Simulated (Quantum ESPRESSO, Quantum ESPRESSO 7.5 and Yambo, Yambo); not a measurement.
## Excitons of RbBr (Fm-3m): kernels and approximations

Aim: follow the lowest exciton of RbBr (Fm-3m) as the mesh is refined.

Method: PBE and many-body steps on it, plane waves, in Quantum ESPRESSO 7.5 and Yambo 5.3.0.

The database entry behind the starting cell differs from later determinations by our own check (about 0.5 % short), so it need not match the best structure at ambient conditions.

### Step 1. The starting structure

It takes space group Fm-3m (No. 225, cubic). Conventional cell: a = 6.854 Å, b = 6.854 Å, c = 6.854 Å, α = 90.00°, β = 90.00°, γ = 90.00°. Rb has 6 Br at 3.43 Å nearest. Nearest to Br lie 6 Rb at 3.43 Å. Farther neighbours and most contacts between anions are not listed.

The cell and positions come from the Crystallography Open Database and are kept as given unless a step says otherwise.

### Step 2. Empty states on the mesh, 4×4×4 mesh, 131 bands

This step: Quantum ESPRESSO 7.5; DFT, PBE, plane waves, norm-conserving pseudopotentials.

The sums over transitions need many empty states on a uniform mesh; this step solves for them.

The input, pw.in:

```
&control
  calculation = 'nscf'
  prefix = 'x'
  outdir = 'o'
  pseudo_dir = 'pseudo'
/
&system
  ibrav = 0
  nat = 2
  ntyp = 2
  ecutwfc = 76.0
  nbnd = 131
  force_symmorphic = .true.
/
&electrons
  conv_thr = 1e-9
  electron_maxstep = 80
  diago_full_acc = .true.
  diago_thr_init = 5e-6
/
ATOMIC_SPECIES
  Rb 85.468 Rb.upf
  Br 79.904 Br.upf
CELL_PARAMETERS angstrom
  0.0000000000 3.4270000000 3.4270000000
  3.4270000000 0.0000000000 3.4270000000
  3.4270000000 3.4270000000 -0.0000000000
ATOMIC_POSITIONS crystal
  Rb 0.0000000000 0.0000000000 0.0000000000
  Br 0.5000000000 0.5000000000 0.5000000000
K_POINTS automatic
  4 4 4 0 0 0
```

Started as:

```console
> OMP_NUM_THREADS=1 mpirun -n 4 pw.x -nk 4 -in pw.in > pw.out
```

The log of the run:

```text
Program PWSCF v.7.5 starts

     This program is part of the open-source Quantum ESPRESSO suite
     for quantum simulation of materials; please cite
         "P. Giannozzi et al., J. Phys.:Condens. Matter 21 395502 (2009);
         "P. Giannozzi et al., J. Phys.:Condens. Matter 29 465901 (2017);
         "P. Giannozzi et al., J. Chem. Phys. 152 154105 (2020);
     in publications or presentations arising from this work. More details at

     Atomic positions and unit cell read from directory:
     o/x.save/

     Message from routine setup:
[...]
k =-0.3536-0.3536 0.3536 (  6116 PWs)   bands (ev):

[...]
46.1279  46.1888  46.2049  49.0310  49.9487  51.7198  51.7198  52.7416
     [... 5 further rows ...]
    69.1494  69.4130  69.6386  69.6386  70.1184  73.1946  73.1946  74.0750
    74.0750  74.2586  74.3594

          k = 0.3536 0.0000 0.0000 (  6102 PWs)   bands (ev):

     [... further k-points ...]

     highest occupied, lowest unoccupied level (ev):     2.1322    6.4965

     XML data file, pseudopotentials, collected wavefunctions

=------------------------------------------------------------------------------=
   JOB DONE.
=------------------------------------------------------------------------------=
```

Run time: 18 s. Hardware: 4 MPI ranks of Arm Neoverse V1, shared host; peak memory 0.49 GiB.

Numbers from this step:

* gap: 4.364 eV
* k of the valence top: 0, 0, 0
* k of the conduction bottom: 0, 0, 0
* least direct gap: 4.364 eV
* k points computed: 8
* lowest point of the top converged band, above the valence top: 70.4349 eV

On this mesh the gap is 4.364 eV.

The density comes from a self-consistent run that is not shown.

### Step 3. Conversion and set-up

This step: Yambo 5.3.0; conversion and set-up on PBE, plane waves, norm-conserving pseudopotentials.

The states are converted to the many-body program's format and the q mesh is built.

Started as:

```console
> (cd o/x.save; p2y > p2y.log; mv SAVE ../..); yambo > setup.log
```

The log of the run:

```text
 Yambo, version 5.3.0

 [02] CORE Variables Setup
 =========================

  [02.01] Unit cells
  ==================

  Cell kind             :  FCC
  Atoms in the cell     :  Rb  Br
  number of Rb atoms    :  1
  number of Br atoms    :  1

  List of atomic masses
  Mass of Rb    :  85.46800
  Mass of Br    :  79.90400

  List of atomic coordinates    : [cc]
  Rb1       :  0.000000  0.000000  0.000000  order 1
  Br1       :  6.476091  6.476091  6.476091  order 2

  Alat factors          :  6.476091  6.476091  6.476091 [a.u.]
  Direct lattice volume :  543.2114 [a.u.]
[...]
==========================================

 IBZ Q-points                                      :   8
 BZ  Q-points                                      :   64

 K/Q-points units:
 rlu = crystal or reduced units; cc = cartesian coordinates; iku = interal k-units

 Q [1]          [rlu]:  0.000000  0.000000  0.000000
 Q [2]          [rlu]:  0.20505E-16 -0.72508E-17  0.25000
 Q [3]          [rlu]: -0.41010E-16  0.14502E-16 -0.50000
[...]
Q [7]          [rlu]: -0.63786E-16 -0.50000     -0.50000
 Q [8]          [rlu]:  0.250000 -0.500000 -0.250000

  [03.01] X indexes
  =================

   [03.01.01] Sigma indexes
   ========================

 [06] Game Over & Game summary
```

### Step 4. Screening and self-energy, 4×4×4 mesh, 131 bands, screening to 149.7 eV

G0W0 replaces the xc potential by the self-energy, built once from these orbitals. Only a window of levels is corrected, while the sums run over the empty bands that the input names.

This step: G0W0 on PBE, plane waves, norm-conserving pseudopotentials.

The input, gw1.in:

```
HF_and_locXC
gw0
dyson
ppa
em1d
rim_cut
RandQpts= 1000000
RandGvec= 1 RL
EXXRLvcs= 76 Ry
VXCRLvcs= 304 Ry
Chimod= "HARTREE"
% BndsRnXp
 1 | 131 |
%
NGsBlkXp= 11 Ry
% LongDrXp
 1 | 1 | 1 |
%
% GbndRnge
 1 | 131 |
%
DysSolver= "n"
ExtendOut
PPAPntXp= 27.21138 eV
% QPkrange
 1 | 1 | 12 | 15 |
%
```

Started as:

```console
> OMP_NUM_THREADS=1 mpirun -n 4 yambo -F gw1.in -J gw1 -C gw1 > gw1.log
```

The log of the run:

```text
 Yambo, version 5.3.0

 [02] CORE Variables Setup
 =========================

  [... cell, symmetries and grids as in the set-up ...]

  [02.05] Energies & Occupations
  ==============================

  [X] === General ===
  [X] Electronic Temperature                        :  0.000000  0.000000 [eV K]
  [X] Bosonic    Temperature                        :  0.000000  0.000000 [eV K]
  [X] Finite Temperature mode                       : no
  [X] El. density                                   :  0.32300E+24 [cm-3]
[...]
Sx RL components                                 :   6081

   QP @ state[ 1 ] K range                          :  1  1
   QP @ state[ 1 ] b range                          :  12  15
   GF energies kind                                 : Perdew, Burke & Ernzerhof(X)+Perdew, Burke & Ernzerhof(C)
   GF WF`s kind                                     : Perdew, Burke & Ernzerhof(X)+Perdew, Burke & Ernzerhof(C)
   Xs energies kind                                 : Perdew, Burke & Ernzerhof(X)+Perdew, Burke & Ernzerhof(C)
   Xs WF`s kind                                     : Perdew, Burke & Ernzerhof(X)+Perdew, Burke & Ernzerhof(C)

 [11] Game Over & Game summary
```

This step gave:

| Property | Result |
| --- | --- |
| G0W0 gap on the points computed | 7.505 eV |
| starting gap on the mesh | 4.364 eV |
| k of the valence top | 0, 0, 0 |
| k of the conduction bottom | 0, 0, 0 |
| least direct G0W0 gap on the computed points | 7.505 eV |

The gap on the mesh goes from 4.36 eV to 7.50 eV, a correction of +3.14 eV.

The gap opens by 3.141 eV; the next steps shift the empty bands rigidly by 3.141 eV.

### Step 5. Empty states on the mesh, 4×4×4 mesh, 31 bands

This step: Quantum ESPRESSO 7.5; DFT, PBE, plane waves, norm-conserving pseudopotentials.

Edit pw.in of step 2 so:

```diff
@@ -11,3 +11,3 @@
   ecutwfc = 76.0
-  nbnd = 131
+  nbnd = 31
   force_symmorphic = .true.
```

Started as:

```console
> OMP_NUM_THREADS=1 mpirun -n 4 pw.x -nk 4 -in pw.in > pw.out
```

The log of the run:

```text
[banner, memory and clock lines left out]
Program PWSCF v.7.5 starts

     Atomic positions and unit cell read from directory:
     o/x.save/

     Message from routine setup:
     using ibrav=0 with symmetry is DISCOURAGED, use correct ibrav instead

     G-vector sticks info

     bravais-lattice index     =            0
     lattice parameter (alat)  =       9.1586  a.u.
     unit-cell volume          =     543.2114 (a.u.)^3
     number of atoms/cell      =            2
     number of atomic types    =            2
     number of electrons       =        26.00
[...]
k = 0.1768 0.1768-0.1768 (  6072 PWs)   bands (ev):

[...]
17.4168  17.9820  20.2831  20.7035  20.7035  22.2639  22.2639

          k =-0.3536-0.3536 0.3536 (  6116 PWs)   bands (ev):

[...]
-6.3691  -6.3140   1.1454   1.7780   1.7780   8.9491   9.8525  11.6260
    11.6260  12.2998  12.2998  13.0347  13.4643  13.4643  15.1748  15.4555
    15.4555  18.7660  20.6564  21.5105  21.5105  22.7732  22.7732

          k = 0.3536 0.0000 0.0000 (  6102 PWs)   bands (ev):

     [... further k-points ...]

     highest occupied, lowest unoccupied level (ev):     2.1322    6.4965

     XML data file, pseudopotentials, collected wavefunctions
```

Run time: 4.5 s. Hardware: 4 MPI ranks; peak memory 0.29 GiB; 18 s of CPU time.

This step gave:

* gap: 4.364 eV
* k of the valence top: 0, 0, 0
* k of the conduction bottom: 0, 0, 0
* least direct gap: 4.364 eV
* k points computed: 8
* lowest point of the top converged band, above the valence top: 19.10 eV

On this mesh the gap is 4.364 eV.

### Step 6. Conversion and set-up

This step: Yambo 5.3.0; conversion and set-up on PBE, plane waves, norm-conserving pseudopotentials.

Started as:

```console
> (cd o/x.save; p2y > p2y.log; mv SAVE ../..); yambo > setup.log
```

The log of the run:

```text
 Yambo, version 5.3.0

 [02] CORE Variables Setup
 =========================

  [02.01] Unit cells
  ==================

  Cell kind             :  FCC
  Atoms in the cell     :  Rb  Br
  number of Rb atoms    :  1
  number of Br atoms    :  1

  List of atomic masses
  Mass of Rb    :  85.46800
  Mass of Br    :  79.90400

  List of atomic coordinates    : [cc]
  Rb1       :  0.000000  0.000000  0.000000  order 1
  Br1       :  6.476091  6.476091  6.476091  order 2

  Alat factors          :  6.476091  6.476091  6.476091 [a.u.]
  Direct lattice volume :  543.2114 [a.u.]
[...]
==========================================

 IBZ Q-points                                      :   8
 BZ  Q-points                                      :   64

 K/Q-points units:
 rlu = crystal or reduced units; cc = cartesian coordinates; iku = interal k-units

 Q [1]          [rlu]:  0.000000  0.000000  0.000000
 Q [2]          [rlu]:  0.20505E-16 -0.72508E-17  0.25000
 Q [3]          [rlu]: -0.41010E-16  0.14502E-16 -0.50000
[...]
Q [7]          [rlu]: -0.63786E-16 -0.50000     -0.50000
 Q [8]          [rlu]:  0.250000 -0.500000 -0.250000

  [03.01] X indexes
  =================

   [03.01.01] Sigma indexes
   ========================

 [06] Game Over & Game summary
```

(Continued in part 2 of 4.)

[Paths, hosts, dates, memory and timing lines, banners, echoed tables and standing remarks are left out of the program output.]

[Logs are printed without paths, hosts, clocks, repeated set-up lines and the standing remarks that a program may print on its own settings, such as how far it seeks lower states.]

[Runs of the session that timed out or met a known fault of the program may be left out.]

[Hosts, paths, dates, database ids (printed as entryN), source tags and the programs' standing remarks are cut or masked in the printed files.]
